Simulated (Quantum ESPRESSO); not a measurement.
# AlN (Fm-3m): interpolated phonons against the q mesh, part 2 of 4

Aim: what coarser q meshes make of the phonon bands of AlN (Fm-3m).

Quantum ESPRESSO 7.5; DFT LDA, scalar-relativistic, plane waves, GBRV ultrasoft pseudopotentials.

So far. Step 2 (A first look): A gap of 4.2 eV opens on this mesh, so the crystal is taken as an insulator; the start stands at -9.8 GPa. Step 4 (Self-consistent run for the response): The cell stands at 0.033 GPa, close enough for phonons. The relaxed cell has a = 4.018 Å (conventional setting).

## Step 5: Phonons on a q mesh

Linear response treats each wavevector in the unit cell, with no supercell; the 4×4×4 mesh fixes the range of the force constants to be had.

Input file ph.in:

```
phonons
&INPUTPH
  prefix = 'x'
  outdir = './tmp'
  fildyn = 'x.dyn'
  tr2_ph = 1.0d-18
  epsil  = .true.
  ldisp  = .true.
  nq1    = 4
  nq2    = 4
  nq3    = 4
/
```

Started as:

```bash
$ OMP_NUM_THREADS=1 mpirun -n 2 ph.x -nk 2 -in ph.in > ph.out
```

Numbers of over 12 decimals in the logs are rounded to 6 here.

Log:

```text
[banners, grids, parts of the stress and lines that vanish by symmetry left out]
[banner, memory and clock lines left out]
Program PHONON v.7.5

[...]
Exchange-correlation= PZ
                           (   1   1   0   0   0   0   0)
[...]
(   8 q-points):
[...]
kinetic-energy cut-off    =      45.0000  Ry
     charge density cut-off    =     270.0000  Ry
     convergence threshold     =      1.0E-18
[...]
Exchange-correlation= PZ
                           (   1   1   0   0   0   0   0)
[...]
q = (   0.0000000   0.0000000   0.0000000 )
     49 Sym.Ops. (with q -> -q+G )
     G cutoff =  197.1045  (   8099 G-vectors)     FFT grid: ( 30, 30, 30)
     G cutoff =  131.4030  (   4477 G-vectors)  smooth grid: ( 24, 24, 24)
     number of k points=    29
[...]
Mode symmetry, O_h (m-3m)  point group:
[...]
Dielectric constant
[...]
End of electric fields calculation
          Dielectric constant in cartesian axis
          (       5.108839065      -0.000000000      -0.000000000 )
          (      -0.000000000       5.108839065      -0.000000000 )
          (      -0.000000000       0.000000000       5.108839065 )
          Effective charges (d Force / dE) in cartesian axis without acoustic sum rule applied (asr)
           atom    1  Al    Mean Z*:        2.96004
      Ex  (        2.96004       -0.00000        0.00000 )
      Ey  (        0.00000        2.96004        0.00000 )
      Ez  (        0.00000       -0.00000        2.96004 )
           atom    2  N     Mean Z*:       -2.97292
      Ex  (       -2.97292       -0.00000       -0.00000 )
      Ey  (       -0.00000       -2.97292        0.00000 )
      Ez  (       -0.00000        0.00000       -2.97292 )
          Effective charges Sum: Mean:       -0.01288
[...]
Effective charges (d Force / dE) in cartesian axis with asr applied:
           atom    1  Al    Mean Z*:        2.96648
[...]
atom    2  N     Mean Z*:       -2.96648
[...]
Representation #   1 modes #   1   2   3
[...]
End of self-consistent calculation
     Convergence has been achieved
     Representation #   2 modes #   4   5   6
[...]
End of self-consistent calculation
     Convergence has been achieved
[...]
Dielectric constant in cartesian axis
          (       5.108839065      -0.000000000      -0.000000000 )
          (      -0.000000000       5.108839065      -0.000000000 )
          (      -0.000000000       0.000000000       5.108839065 )
          Effective charges (d Force / dE) in cartesian axis without acoustic sum rule applied (asr)
           atom    1  Al    Mean Z*:        2.96004
      Ex  (        2.96004       -0.00000        0.00000 )
      Ey  (        0.00000        2.96004        0.00000 )
      Ez  (        0.00000       -0.00000        2.96004 )
           atom    2  N     Mean Z*:       -2.97292
      Ex  (       -2.97292       -0.00000       -0.00000 )
      Ey  (       -0.00000       -2.97292        0.00000 )
      Ez  (       -0.00000        0.00000       -2.97292 )
          Effective charges Sum: Mean:       -0.01288
[...]
Effective charges (d Force / dE) in cartesian axis with asr applied:
           atom    1  Al    Mean Z*:        2.96648
[...]
atom    2  N     Mean Z*:       -2.96648
[...]
Effective charges (d P / du) in cartesian axis
[...]
q = (    0.000000000   0.000000000   0.000000000 )
[...]
freq (    1) =      -0.192351 [THz] =      -6.416127 [cm-1]
     freq (    2) =      -0.192351 [THz] =      -6.416127 [cm-1]
     freq (    3) =      -0.192351 [THz] =      -6.416127 [cm-1]
     freq (    4) =      14.283985 [THz] =     476.462449 [cm-1]
     freq (    5) =      14.283985 [THz] =     476.462449 [cm-1]
     freq (    6) =      14.283985 [THz] =     476.462449 [cm-1]
[...]
Mode symmetry, O_h (m-3m)  point group:
     freq (   1-   3) =         -6.4  [cm-1]   --> T_1u G_15  G_4- I
     freq (   4-   6) =        476.5  [cm-1]   --> T_1u G_15  G_4- I
[...]
Mode symmetry, C_3v (3m)   point group:
[...]
Representation #   1 mode #   1
[...]
End of self-consistent calculation
     Convergence has been achieved
     Representation #   2 mode #   2
[...]
End of self-consistent calculation
     Convergence has been achieved
     Representation #   3 modes #   3   4
[...]
Convergence has been achieved
     Representation #   4 modes #   5   6
[...]
Convergence has been achieved
[...]
q = (   -0.176776695   0.176776695  -0.176776695 )
[...]
freq (    1) =       6.579128 [THz] =     219.456074 [cm-1]
     freq (    2) =       6.579128 [THz] =     219.456074 [cm-1]
     freq (    3) =      13.001773 [THz] =     433.692480 [cm-1]
     freq (    4) =      14.239376 [THz] =     474.974449 [cm-1]
     freq (    5) =      14.239376 [THz] =     474.974449 [cm-1]
     freq (    6) =      25.737169 [THz] =     858.499538 [cm-1]
[...]
Mode symmetry, C_3v (3m)   point group:
     freq (   1-   2) =        219.5  [cm-1]   --> E    L_3
     freq (   3-   3) =        433.7  [cm-1]   --> A_1  L_1
     freq (   4-   5) =        475.0  [cm-1]   --> E    L_3
     freq (   6-   6) =        858.5  [cm-1]   --> A_1  L_1
[...]
Mode symmetry, D_3d (-3m)  point group:
[...]
Representation #   1 mode #   1
[...]
Convergence has been achieved
     Representation #   2 modes #   2   3
[...]
Convergence has been achieved
     Representation #   3 mode #   4
[...]
Convergence has been achieved
     Representation #   4 modes #   5   6
[...]
Convergence has been achieved
[...]
q = (    0.353553391  -0.353553391   0.353553391 )
[...]
freq (    1) =       9.294360 [THz] =     310.026477 [cm-1]
     freq (    2) =       9.294360 [THz] =     310.026477 [cm-1]
[...]
Mode symmetry, D_3d (-3m)  point group:
     freq (   1-   2) =        310.0  [cm-1]   --> E_g  L_3
     freq (   3-   4) =        458.4  [cm-1]   --> E_u  L_3'
     freq (   5-   5) =        685.8  [cm-1]   --> A_1g L_1
     freq (   6-   6) =        761.7  [cm-1]   --> A_2u L_2'
[...]
Mode symmetry, C_4v (4mm)  point group:
[...]
Convergence has been achieved
[...]
Convergence has been achieved
[...]
Convergence has been achieved
[...]
Convergence has been achieved
[...]
q = (    0.000000000   0.353553391   0.000000000 )
[...]
Mode symmetry, C_4v (4mm)  point group:
     freq (   1-   2) =        272.3  [cm-1]   --> E    G_5 D_5
     freq (   3-   3) =        390.3  [cm-1]   --> A_1  G_1 D_1
     freq (   4-   5) =        532.9  [cm-1]   --> E    G_5 D_5
     freq (   6-   6) =        788.2  [cm-1]   --> A_1  G_1 D_1
[...]
Mode symmetry, C_s (m)     point group:
[...]
q = (    0.530330086  -0.176776695   0.530330086 )
[...]
Mode symmetry, C_s (m)     point group:
     freq (   1-   1) =        321.6  [cm-1]   --> A''
     freq (   2-   2) =        371.3  [cm-1]   --> A'
     freq (   3-   3) =        518.9  [cm-1]   --> A'
     freq (   4-   4) =        530.9  [cm-1]   --> A''
     freq (   5-   5) =        608.7  [cm-1]   --> A'
     freq (   6-   6) =        736.6  [cm-1]   --> A'
[...]
Mode symmetry, C_2v (mm2)  point group:
[...]
q = (    0.353553391   0.000000000   0.353553391 )
[...]
Mode symmetry, C_2v (mm2)  point group:
     freq (   1-   1) =        293.6  [cm-1]   --> B_1  D_3  S_3
     freq (   2-   2) =        377.4  [cm-1]   --> B_2  D_4  S_4
     freq (   3-   3) =        479.0  [cm-1]   --> B_1  D_3  S_3
     freq (   4-   4) =        510.5  [cm-1]   --> A_1  D_1  S_1
     freq (   5-   5) =        614.2  [cm-1]   --> B_2  D_4  S_4
     freq (   6-   6) =        764.2  [cm-1]   --> A_1  D_1  S_1
[...]
Mode symmetry, D_4h(4/mmm) point group:
[...]
Convergence has been achieved
[...]
Convergence has been achieved
[...]
Convergence has been achieved
[...]
Convergence has been achieved
[...]
q = (    0.000000000  -0.707106781   0.000000000 )
[...]
freq (    5) =      17.370271 [THz] =     579.409860 [cm-1]
     freq (    6) =      21.850050 [THz] =     728.839223 [cm-1]
[...]
Mode symmetry, D_4h(4/mmm) point group:
     freq (   1-   2) =        332.5  [cm-1]   --> E_u  X_5' M_5'
     freq (   3-   3) =        475.7  [cm-1]   --> A_2u X_4' M_4'
     freq (   4-   5) =        579.4  [cm-1]   --> E_u  X_5' M_5'
     freq (   6-   6) =        728.8  [cm-1]   --> A_2u X_4' M_4'
[...]
Mode symmetry, D_2d (-42m) point group:
[...]
Representation #   1 mode #   1
[...]
Convergence has been achieved
     Representation #   2 mode #   2
[...]
Convergence has been achieved
     Representation #   3 modes #   3   4
[...]
End of self-consistent calculation
     Convergence has been achieved
     Representation #   4 modes #   5   6
[...]
End of self-consistent calculation
     Convergence has been achieved
[...]
q = (   -0.353553391  -0.707106781   0.000000000 )
[...]
freq (    1) =      11.893717 [THz] =     396.731679 [cm-1]
     freq (    2) =      12.737342 [THz] =     424.872003 [cm-1]
     freq (    3) =      12.737342 [THz] =     424.872003 [cm-1]
     freq (    4) =      18.206624 [THz] =     607.307601 [cm-1]
     freq (    5) =      20.119391 [THz] =     671.110651 [cm-1]
     freq (    6) =      20.119391 [THz] =     671.110651 [cm-1]
[...]
Mode symmetry, D_2d (-42m) point group:
     freq (   1-   1) =        396.7  [cm-1]   --> A_1  X_1  W_1
     freq (   2-   3) =        424.9  [cm-1]   --> E    X_5  W_3
     freq (   4-   4) =        607.3  [cm-1]   --> B_2  X_3  W_2
     freq (   5-   6) =        671.1  [cm-1]   --> E    X_5  W_3
```

The job ended after 3.2 min (2 MPI ranks of Intel Xeon 6975P-C (Granite Rapids), shared host; 6.2 min of CPU time).

Numbers from this step:

* miss of the charge sum rule: 0.01288 e
* largest acoustic frequency at the zone centre before the sum rule: -6.42 cm⁻¹
* highest optical zone-centre mode (no LO-TO term): 476.5 cm⁻¹
* lowest optical zone-centre mode: 476.5 cm⁻¹
* mean high-frequency dielectric constant: 5.109
* largest Born charge in size (third of the trace): 2.973 e
* lowest mode on the q mesh (acoustic ones at the zone centre apart): 219.5 cm⁻¹

Frequencies (cm⁻¹) at each irreducible wavevector; negative means imaginary. Frequencies by wavevector:

```
  q (fractions)  star  mode 1  mode 2  mode 3  mode 4  mode 5  mode 6
          0 0 0     1   -6.42   -6.42   -6.42   476.5   476.5   476.5
       0 0 0.25     8   219.5   219.5   433.7     475     475   858.5
       0 0 -0.5     4     310     310   458.4   458.4   685.8   761.7
    0 0.25 0.25     6   272.3   272.3   390.3   532.9   532.9   788.2
    0 0.25 -0.5    24   321.6   371.3   518.9   530.9   608.7   736.6
   0 0.25 -0.25    12   293.6   377.4     479   510.5   614.2   764.1
    0 -0.5 -0.5     3   332.5   332.5   475.7   579.4   579.4   728.8
0.25 -0.5 -0.25     6   396.7   424.9   424.9   607.3   671.1   671.1
```

Optical modes; normalised displacements of the dynamical-matrix file. Modes at Γ, with each element's share of the kinetic energy:

```csv
mode,frequency (cm⁻¹),symmetry,Al %,N %
1,476.5,T1u,34,66
2,476.5,T1u,34,66
3,476.5,T1u,34,66
```

Displacements in mode 1 (476.5 cm⁻¹), the largest set to 1:
```
Al1  0.36  0.09  0.52
N2  -0.70 -0.17 -1.00
```

Born charge (rows field, columns displacement), before the sum rule (e), principal values of the symmetric part by kind of site:

```csv
atom,atoms with these values,low,middle,high,mean
Al1,1,2.96,2.96,2.96,2.96
N2,1,-2.97,-2.97,-2.97,-2.97
```

In full for N2:

```
-2.97  0.00  0.00
 0.00 -2.97  0.00
 0.00  0.00 -2.97
```

High-frequency dielectric tensor:

```
5.11 0.00 0.00
0.00 5.11 0.00
0.00 0.00 5.11
```

The acoustic modes at Γ come out as far as 6.4 cm⁻¹ from zero, where they should vanish, a small numerical error; the Born charges miss their sum rule by 0.013 e, which is good.

## Step 6: Fourier transform to real space

The dynamical matrices of the mesh are Fourier-transformed to force constants in real space, after the long-range dipole part is taken out.

Input file q2r.in:

```
&INPUT
  fildyn = 'x.dyn'
  zasr   = 'crystal'
  flfrc  = 'x.fc'
/
```

Started as:

```bash
$ q2r.x < q2r.in > q2r.out
```

Log:

```text
[banners, grids, parts of the stress and lines that vanish by symmetry left out]
[banner, memory and clock lines left out]
Program Q2R v.7.5

  reading grid info from file x.dyn0

  reading force constants from file x.dyn1
 macroscopic fields = T
   5.10884  -0.00000  -0.00000
  -0.00000   5.10884   0.00000
[...]
na=            1
[...]
na=            2
[...]
-0.00000  -2.97292   0.00000
  -0.00000   0.00000  -2.97292
  Norm of the difference between old and new effective charges:    0.015774
  alpha Ewald:   0.730017
  nqs=            1
 q=   0.00000000  0.00000000  0.00000000
  reading force constants from file x.dyn2
  alpha Ewald:   0.730017
  nqs=            8
 q=  -0.17677670  0.17677670 -0.17677670
[...]
reading force constants from file x.dyn7
  alpha Ewald:   0.730017
  nqs=            3
[...]
reading force constants from file x.dyn8
  alpha Ewald:   0.730017
  nqs=            6
[...]
q=  -0.70710678 -0.35355339 -0.00000000
 q=   0.00000000 -0.35355339 -0.70710678

      q-space grid ok, #points =   64

      fft-check warning: sum of imaginary terms = 9.614394E-09
```

The job ended after 0.77 s (1 thread).

## Step 7: Interpolated phonon bands

From the force constants any wavevector is cheap; points of the mesh come back as solved, but for the sum rule and, in polar crystals, the LO-TO term at Γ; the rest is interpolation.

Input file matdyn.in:

```
&INPUT
  asr              = 'crystal'
  flfrc            = 'x.fc'
  flfrq            = 'x.freq'
  flvec            = 'x.modes'
  q_in_band_form   = .true.
  q_in_cryst_coord = .true.
/
8
  0.0000000   0.0000000   0.0000000  12  ! GAMMA
  0.0000000   0.5000000   0.5000000  12  ! X
  0.0000000   0.6250000   0.3750000   1  ! U
 -0.3750000   0.3750000  -0.0000000  12  ! K
  0.0000000   0.0000000   0.0000000  12  ! GAMMA
  0.0000000   0.5000000  -0.0000000  12  ! L
 -0.2500000   0.5000000   0.2500000  12  ! W
  0.0000000   0.5000000   0.5000000   1  ! X
```

Started as:

```bash
$ matdyn.x -in matdyn.in > matdyn.out
```

Log:

```text
[banner, memory and clock lines left out]
Program MATDYN v.7.5

 mass for atomic type   1 not given; uses mass from file x.fc
 mass for atomic type   2 not given; uses mass from file x.fc
 Norm of the difference between old and new effective charges:    4.16e-17

 Norm of the difference between old and new force-constants:   1.38283e-05
```

It took 0.78 s on 1 thread.

Numbers from this step:

* lowest frequency on the path: 0 cm⁻¹

Matdyn.x, sum rule crystal. The phonon branches at the labelled points (cm⁻¹):

```csv
point,branch 1,branch 2,branch 3,branch 4,branch 5,branch 6
Γ,0,0,0,476,476,891
halfway,272,272,390,533,533,788
X,332,332,476,579,579,729
halfway,335,370,469,569,609,724
U,338,447,449,542,668,705
jump to K,338,447,449,542,668,705
halfway,237,325,449,466,555,814
Γ,0,0,0,476,476,891
halfway,220,220,434,475,475,858
L,310,310,458,458,686,762
halfway,330,370,514,550,617,737
W,397,425,425,607,671,671
halfway,367,369,463,593,607,717
X,332,332,476,579,579,729
```

The phonon branches as a text plot (rows in cm⁻¹):

```
    873 |****                     ***********
    835 |    *                   *           **
    798 |     **               **              **
    761 |       **            *                  *****
    724 |         ********  **                        **     ****
    687 |                 ***                    ***    *****
    650 |                *   *                  *   *  *** **
    613 |              **     *                      **   *****
    576 |        ********      *               *        **    ***
    538 |      **        ***    **            *      ***
    501 |  ****             ****  ***        *      ****
    464 |**      ***********  ***********************   **  *****
    427 |       *        ****               *           ****
    390 |      *        *    **  *                     * *****
    353 |     *       ******   *  *        *         ****     **
    316 |        ******     **  *         *     *******         *
    278 |    * **             ** * *          **
    241 |     *                 * *      *   *
    204 |   **                   * *       **
    167 |  **                     * *   * *
    130 |  *                       **    *
     93 | *                         *** *
     56 | *                          **
     19 |*                             *
         Γ           X  U|K            Γ         L        W     X
```

All branches are real along the path.

## Step 8: Sums over the zone

Sums over the zone need many more wavevectors than were solved, so the interpolation is sampled on a dense mesh.

Input file matdyn.in:

```
&INPUT
  asr    = 'crystal'
  flfrc  = 'x.fc'
  dos    = .true.
  fldos  = 'x.dos'
  nk1    = 19
  nk2    = 19
  nk3    = 19
  deltaE = 1.0
/
```

Started as:

```bash
$ matdyn.x -in matdyn.in > matdyn.out
```

Log:

```text
[banner, memory and clock lines left out]
Program MATDYN v.7.5

 mass for atomic type   1 not given; uses mass from file x.fc
 mass for atomic type   2 not given; uses mass from file x.fc
 Norm of the difference between old and new effective charges:    4.16e-17

 Norm of the difference between old and new force-constants:   1.38283e-05
```

Wall time 14 s (1 thread).

This step gave:

* share of modes beyond 3i cm⁻¹ on the dense interpolated mesh: 0
* zero-point energy per atom: 92.58 meV
* heat capacity at 300 K: 15.85 J/(mol atoms K)
* vibrational entropy at 300 K: 10.14 J/(mol atoms K)

The phonon density of states has structure finer than the step of the table below, so its rows give means over 20 cm⁻¹, whole bins alone (the curve runs from 0 to 890 cm⁻¹). Peaks (cm⁻¹: height): total 335.0: 0.0219, 475.0: 0.0289, 540.0: 0.0196, 725.0: 0.0129; Al 335.0: 0.0209, 475.0: 0.0149; N 475.0: 0.0139, 540.0: 0.0136, 620.0: 0.00782, 725.0: 0.0127.

Tetrahedra. Table of phonon density of states by wavenumber; means over each step; values in 1/cm⁻¹/cell:

```csv
wavenumber (cm⁻¹),total,Al,N
20,3.8e-6,1.3e-6,0
40,1.8e-5,1.4e-5,6.3e-6
60,7.3e-5,5.0e-5,2.1e-5
80,1.6e-4,1.1e-4,5.4e-5
100,2.8e-4,2.0e-4,9.1e-5
120,4.7e-4,3.2e-4,1.5e-4
140,6.5e-4,4.5e-4,2.0e-4
160,9.7e-4,6.9e-4,2.8e-4
180,0.00132,9.7e-4,3.5e-4
200,0.00185,0.00140,4.6e-4
220,0.00253,0.00198,5.6e-4
240,0.00353,0.00286,6.7e-4
260,0.00505,0.00425,8.0e-4
280,0.00743,0.00654,8.9e-4
300,0.0123,0.0113,9.4e-4
320,0.0187,0.0178,8.9e-4
340,0.0184,0.0176,8.4e-4
360,0.0116,0.0111,5.0e-4
380,0.00880,0.00841,3.9e-4
400,0.00706,0.00669,3.6e-4
420,0.00497,0.00459,3.9e-4
440,0.00262,0.00211,5.1e-4
460,0.0108,0.00690,0.00386
480,0.0244,0.0113,0.0131
500,0.0212,0.00826,0.0129
520,0.0159,0.00515,0.0107
540,0.0173,0.00485,0.0124
560,0.0114,0.00132,0.0100
580,0.0105,0.00124,0.00923
600,0.00787,0.00143,0.00643
620,0.00929,0.00222,0.00708
640,0.00716,0.00124,0.00592
660,0.00490,6.4e-4,0.00425
680,0.00102,1.2e-4,9.0e-4
700,0.00401,2.2e-5,0.00399
720,0.0106,1.4e-4,0.0104
740,0.00958,4.5e-4,0.00914
760,0.00790,7.9e-4,0.00711
780,0.00525,9.5e-4,0.00430
800,0.00395,9.5e-4,0.00299
820,0.00315,8.9e-4,0.00226
840,0.00249,7.7e-4,0.00172
860,0.00184,6.0e-4,0.00123
880,9.2e-4,3.1e-4,6.1e-4
```

Harmonic thermodynamic functions per atom, summed over the density of states scaled to three modes an atom; melting is ignored. Thermodynamic functions:

```
T (K)  F_vib (meV/atom)  S (J/mol-atom/K)  C_V (J/mol-atom/K)
    0             92.58                 0                   0
   50             92.57             0.052               0.207
  100             92.41             0.729               2.448
  200             89.77             4.823               10.26
  300             82.02             10.14               15.85
  400             68.85             15.18               19.03
  500             50.76             19.64               20.86
  600             28.33             23.55               21.99
  700               2.1                27               22.71
  800            -27.51             30.07                23.2
  900            -60.12             32.82               23.55
 1000            -95.45             35.32               23.81
```

At 300 K the heat capacity has reached 64 % of the Dulong-Petit value.

(Continued in part 3 of 4.)

[Host names and launcher messages were left out of these logs when they were recorded.]

[Logs are printed without paths, hosts, clocks, repeated set-up lines and the standing remarks that a program may print on its own settings, such as how far it seeks lower states.]

[Hosts, paths, dates, database ids (printed as entryN), source tags and the programs' standing remarks are cut or masked in the printed files.]
